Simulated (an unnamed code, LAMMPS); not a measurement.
## Amorphous 64SiO2-25Y2O3-11Al2O3 (mol %) (164 atoms): a reference run and its variants

Density of this cell: 3.45 g/cm³. The cell holds 164 atoms: 28 Si, 22 Y, 10 Al and 104 O. Its edges and angles: a = 13.108 Å, b = 13.108 Å, c = 13.108 Å, α = 90.0°, β = 90.0°, γ = 90.0°. 164 atoms (28 Si, 22 Er, 10 Al, 104 O) placed at random at 4.5 g/cm³, melted at 5000 K for 10 ps at fixed volume with the Morse and Coulomb pair potential with partial charges (Pedone, Malavasi, Menziani, Cormack and Segre, J. Phys. Chem. B 110, 11780 (2006)). Quenched from 5000 K to 300 K at 30 K/ps and fixed volume, held 10 ps at zero pressure, then minimised at fixed cell. Then Er was replaced by Y and the cell scaled by 1.01 (the potential has no terms for the new elements, so the cell is a start for a DFT relaxation).

Geometry: as built.

Reference run: Kohn-Sham DFT, PBE, PAW (set soft_2), plane waves (unnamed code), cutoff 420 eV, Γ point, fixed occupations.

| Item | Value |
| --- | --- |
| r.m.s. force component | 0.743 eV/Å |
| pressure | 1.887 GPa |
| gap (highest filled to lowest empty level) | 2.803 eV |
| SCF cycles | 10 |
| time | 56 s on 4 threads of Intel Xeon Platinum 8488C (Sapphire Rapids), shared host |

Q: Estimate how much each variant changes the results, and its time and memory.
- functional revPBE
- functional r2SCAN (500 eV)
- cutoff 200 eV
- support functions medium
- hamiltonian.hubbard.double_counting = "fll", hamiltonian.hubbard.sites = [{"species": "Y", "l": "d", "u_eff": 5.0}], scf.occupations.method = "cold" and scf.occupations.width = 0.1

Differences are against the plane-wave reference (Kohn-Sham DFT, PBE, PAW (set soft_2), plane waves), whose r.m.s. force component is 0.743 eV/Å. Energies are set beside the reference only for runs with its functional, potentials and electron count. The program adds a Pulay correction for the finite basis to its stress, so pressure follows the cutoff otherwise than in a code without one. Times are for 4 threads of Intel Xeon Platinum 8488C (Sapphire Rapids), shared host. The reference's time includes grids, which some other runs skip.

```tsv
run	Δ force, r.m.s. (meV/Å)	share of r.m.s. force (%)	Δ energy (meV/atom)	Δ pressure (GPa)	Δ gap (eV)	cycles	time	host memory (GiB)
reference	-	-	-	-	-	10	56 s	3.9
functional revPBE	39.3	5.29	-	2.49	0.0875	10	43 s	3.9
functional r2SCAN (500 eV)	152	20.4	-	-4.04	0.450	10	1.8 min	7.0
cutoff 200 eV	389	52.3	4329	0.730	-0.104	12	24 s	1.6
support functions medium	0.653	0.0878	-4.87	0.0062	-2.0e-4	15	3.9 min	5.2
hamiltonian.hubbard.double_counting = "fll", hamiltonian.hubbard.sites = [{"species": "Y", "l": "d", "u_eff": 5.0}], scf.occupations.method = "cold" and scf.occupations.width = 0.1	186	25.0	-	2.57	0.231	13	57 s	4.1
```

Among the changes of functional, dispersion, potentials or spin set against this reference that can be judged, functional r2SCAN (500 eV) moves the forces most, by 152 meV/Å r.m.s. (20 %). Left aside, for changing more than the model or being in doubt: hamiltonian.hubbard.double_counting = "fll", hamiltonian.hubbard.sites = [{"species": "Y", "l": "d", "u_eff": 5.0}], scf.occupations.method = "cold" and scf.occupations.width = 0.1 (186 meV/Å). Among numerical settings the force difference runs from 0.65 meV/Å (support functions medium) to 389 meV/Å (cutoff 200 eV). At 164 atoms the run with support functions medium takes roughly 4.2 times the time of plane waves (whose run also made extra analyses, so the like-for-like ratio is larger), in 15 SCF cycles against 10. In energy the support functions at preset levels lie below plane waves at 420 eV. Their grid holds more waves than that cutoff, so part of the difference is likely the reference's own basis error. 

[Logs are printed without paths, hosts, clocks, repeated set-up lines and the standing remarks that a program may print on its own settings, such as how far it seeks lower states.]

[Hosts, paths, dates, database ids (printed as entryN), source tags and the programs' standing remarks are cut or masked in the printed files.]
